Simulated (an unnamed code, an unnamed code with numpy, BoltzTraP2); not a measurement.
# FeAs2 (Lollingite): deformation potentials from strained cells, part 2 of 2

Wanted: volume and shear deformation potentials of FeAs2 (Lollingite), with elastic constants from the same runs.

unnamed code; DFT LDA, scalar-relativistic, plane waves, PAW.

So far. Step 5 (Strained cell: uniform, -0.5 %): The pressure is -7.05 GPa.

### 10. Strained cell: along z, +0.5 %

A stretch along z gives the potentials and stresses for that axis.

The cell differs from the one that the last finished run ended in (b 5.956 → 5.986 Å, c 2.882 → 2.897 Å).

Input file input.yaml:

```yaml
crystal:
  lattice:
    - [5.3012, 0.0, 0.0]
    - [0.0, 5.9858, 0.0]
    - [0.0, 0.0, 2.896611]
  atoms:
    - { symbol: Fe, position: [0.0, 0.0, 0.0] }
    - { symbol: Fe, position: [0.5, 0.5, 0.5] }
    - { symbol: As, position: [0.1811888695, 0.3607582098, 0.0] }
    - { symbol: As, position: [0.8188111305, 0.6392417902, 0.0] }
    - { symbol: As, position: [0.6811888695, 0.1392417902, 0.5] }
    - { symbol: As, position: [0.3188111305, 0.8607582098, 0.5] }
kpoints:
  mp_grid: { grid: [6, 6, 10] }
hamiltonian:
  xc: lda
scf:
  occupations: { method: gaussian, width: 0.01 }
  n_extra_bands: 9
output:
  forces: true
  stress: true
  eigenvalues: true
  eigenstates:
    kpoints: [[0.0, 0.0, -0.291576118], [0.5, 0.5, -0.347244521], [0.5, 0.5, 0.5]]
  write_potential: true
  volumetric_format: npy
relax:
  adjacent_minimum: "off"
  f_tol: 0.002
  max_steps: 30
```

Run with:

```bash
$ dft run input.yaml --threads 4 --pin off --max-ram 16384MiB --backend cpu --events-out ev --progress --plain --runs-dir out
```

Numbers of over 12 decimals in the logs are rounded to 6 here.

Output:

```text
[...]
Crystal: 6 atoms, lattice volume = 91.915 Å³
Basis set: ecut = 420 eV, 1781 PW (Γ)
Bands: 55, of which v1, the nominal top of the filled ones, is band 46 counted from 1 (45 counted from 0)
Symmetry: 8 space group operations
[...]
k-points: 96 of 360
[...]
F+E_penalty+E_count = -27936.82305704 eV   max|allowed force component| = 1.788e-4 eV/Å
  atoms:
    - { symbol: Fe, position: [0, 0, 0] }
    - { symbol: Fe, position: [0.5, 0.500000, 0.500000] }
    - { symbol: As, position: [0.181423, 0.360830, 0] }
    - { symbol: As, position: [0.818577, 0.639170, 0] }
    - { symbol: As, position: [0.681423, 0.139170, 0.500000] }
    - { symbol: As, position: [0.318577, 0.860830, 0.500000] }
[key lines of the parts left out:]
SCF converged after 6 iterations
Free energy (F): -27936.823057 eV
Fermi energy:    14.268447 eV
P = ⅓ Tr σ = -9.5597 GPa (-95.597 kbar)
```

Run time: 28 s. Hardware: 4 threads of Arm Neoverse V1, shared host; peak memory 0.67 GiB.

From the run's Fermi level; bands 1 to 46 are filled. Levels at the listed points:

```
 k1   k2       k3  band 44 (eV)  band 45 (eV)  band 46 (eV)  band 47 (eV)  band 48 (eV)  band 49 (eV)
  0    0  -0.2916       -0.9227       -0.8088       -0.5062        0.0944        0.6719         1.484
0.5  0.5  -0.3472        -1.129       -0.3149       -0.3149        0.2717        0.2717         1.856
0.5  0.5      0.5       -0.9751       -0.0947       -0.0947        0.3755        0.3755         2.352
```

### 11. Strained cell: along z, -0.5 %

The opposite sign, so that central differences cancel the even orders.

The cell differs from the one that the last finished run ended in (c 2.897 → 2.868 Å).

Edit input.yaml of step 10 so:

```diff
@@ -4,3 +4,3 @@
     - [0.0, 5.9858, 0.0]
-    - [0.0, 0.0, 2.896611]
+    - [0.0, 0.0, 2.867789]
   atoms:
```

Output:

```text
[...]
Crystal: 6 atoms, lattice volume = 91.000 Å³
Basis set: ecut = 420 eV, 1781 PW (Γ)
Bands: 55, of which v1, the nominal top of the filled ones, is band 46 counted from 1 (45 counted from 0)
Symmetry: 8 space group operations
[...]
k-points: 96 of 360
[...]
--- Relaxed structure (3 steps of the walk, 3 accepted, 0 SCFs on fresh bases) ---
  F+E_penalty+E_count = -27936.86735885 eV   max|allowed force component| = 2.092e-4 eV/Å
  atoms:
    - { symbol: Fe, position: [0, 0, 0.0] }
    - { symbol: Fe, position: [0.500000, 0.5, 0.5] }
    - { symbol: As, position: [0.180933, 0.360686, 0.0] }
    - { symbol: As, position: [0.819067, 0.639314, 0.0] }
    - { symbol: As, position: [0.680933, 0.139314, 0.5] }
    - { symbol: As, position: [0.319067, 0.860686, 0.5] }
[key lines of the parts left out:]
SCF converged after 6 iterations
Free energy (F): -27936.867359 eV
Fermi energy:    14.473584 eV
P = ⅓ Tr σ = -8.4817 GPa (-84.817 kbar)
```

Elapsed: 28 s, on 4 threads; peak memory 0.66 GiB.

From the run's Fermi level; bands 1 to 46 are filled. Levels at the listed points:

```csv
k1,k2,k3,band 44 (eV),band 45 (eV),band 46 (eV),band 47 (eV),band 48 (eV),band 49 (eV)
0,0,-0.2916,-0.9391,-0.8292,-0.5109,0.0987,0.6671,1.468
0.5,0.5,-0.3472,-1.151,-0.3268,-0.3268,0.3058,0.3058,1.823
0.5,0.5,0.5,-0.9906,-0.0997,-0.0997,0.415,0.415,2.321
```

### 12. Deformation potentials

Levels of different cells share no zero. Differences between bands need none; single edges are taken against the potential at the nuclei and a deep semicore band.

This step: DFT LDA, scalar-relativistic, plane waves, PAW (unnamed code with numpy post-processing).

Numbers from this step:

| Quantity | Value |
| --- | --- |
| modulus for uniform scaling (Voigt) | 126.6 GPa |
| conduction volume potential | -0.435 eV, from the deepest semicore band |
| valence volume potential | -0.024 eV, from the deepest semicore band |
| longitudinal constants | 286.3, 327.2, 227.9 GPa, along x, y and z of the run's Cartesian frame, ions relaxed |
| effective acoustic potentials | 0.74, 1.04 eV, electrons and holes, as the scattering model takes them: the volume part, with a shear part where a uniaxial potential or b and d were obtained; below cubic symmetry the r.m.s. over the strain directions that were run, each counted once |
| bulk modulus | 123.8 GPa |
| volume deformation potential of the gap | -0.412 eV, dE_gap/dlnV |
| pressure coefficient of the gap | 3.1 meV/GPa |

Central differences at +-0.005; hydro per unit volume strain; mean over a degenerate set; potential at the nuclei: smooth potential under a Gaussian of 0.2 Å, mean over atoms; neither reference gives absolute potentials. Deformation, by row:

```csv
strain,band,point,kx (Å⁻¹),ky (Å⁻¹),kz (Å⁻¹),"dE/d(strain), from the electrostatic potential at the nuclei (eV)",the same from the deepest semicore band (eV),lowest branch less the mean (eV),highest branch less the mean (eV)
hydro,conduction,Γ-Z 0.58,0,0,-0.636,-0.122,-0.435,-,-
hydro,conduction,"(-0.5,-0.5,0.35)",-0.593,-0.525,-0.757,-1.401,-1.714,0,0
hydro,valence,R,-0.593,-0.525,-1.09,0.289,-0.024,0,0
xx,conduction,Γ-Z 0.58,0,0,-0.636,0,-0.971,-,-
xx,conduction,"(-0.5,-0.5,0.35)",-0.593,-0.525,-0.757,0.283,-0.688,0,0
xx,valence,R,-0.593,-0.525,-1.09,2.104,1.133,0,0
yy,conduction,Γ-Z 0.58,0,0,-0.636,1.246,0.403,-,-
yy,conduction,"(-0.5,-0.5,0.35)",-0.593,-0.525,-0.757,0.105,-0.737,0,0
yy,valence,R,-0.593,-0.525,-1.09,-0.547,-1.389,0,0
zz,conduction,Γ-Z 0.58,0,0,-0.636,-1.608,-0.738,-,-
zz,conduction,"(-0.5,-0.5,0.35)",-0.593,-0.525,-0.757,-4.586,-3.715,0,0
zz,valence,R,-0.593,-0.525,-1.09,-0.686,0.184,0,0
```

One per cent more volume, by uniform scaling, moves the gap of 0.19 eV by -4 meV.

### 13. Outcome

```yaml
modulus_for_uniform_scaling_voigt: 126.6 GPa
conduction_volume_potential: -0.435 eV, from the deepest semicore band
valence_volume_potential: -0.024 eV, from the deepest semicore band
longitudinal_constants: 286.3, 327.2, 227.9 GPa, along x, y and z of the run's Cartesian frame, ions relaxed
effective_acoustic_potentials: 0.74, 1.04 eV, electrons and holes, as the scattering model takes them: the volume part, with a shear part where a uniaxial potential or b and d were obtained; below cubic symmetry the r.m.s. over the strain directions that were run, each counted once
bulk_modulus: 123.8 GPa
volume_deformation_potential_of_the_gap: -0.412 eV, dE_gap/dlnV
pressure_coefficient_of_the_gap: 3.1 meV/GPa
```

In words: The gap changes by -0.41 eV per unit of uniform volume strain, and by 3 meV per GPa of hydrostatic pressure. Uniform shrinking of the cell opens the gap. Differences between bands need no reference. Shifts of a single edge depend on the reference, and neither one used here is absolute. Spin–orbit coupling is left out, which can shift and split bands of the heavier elements. The run has no spin, although the cell holds d or f elements that can carry moments. The cell is held at the given size, where this functional leaves a pressure of -9.0 GPa; gaps, masses and elastic constants belong to that cell. Below cubic symmetry pressure strains the axes unequally, so the pressure coefficient is built from the potentials along the axes and differs from −a/B.

[Launcher and loader lines and one remark on files are left out of these logs.]

[Logs are printed without paths, hosts, clocks, repeated set-up lines and the standing remarks that a program may print on its own settings, such as how far it seeks lower states.]

[Hosts, paths, dates, database ids (printed as entryN), source tags and the programs' standing remarks are cut or masked in the printed files.]
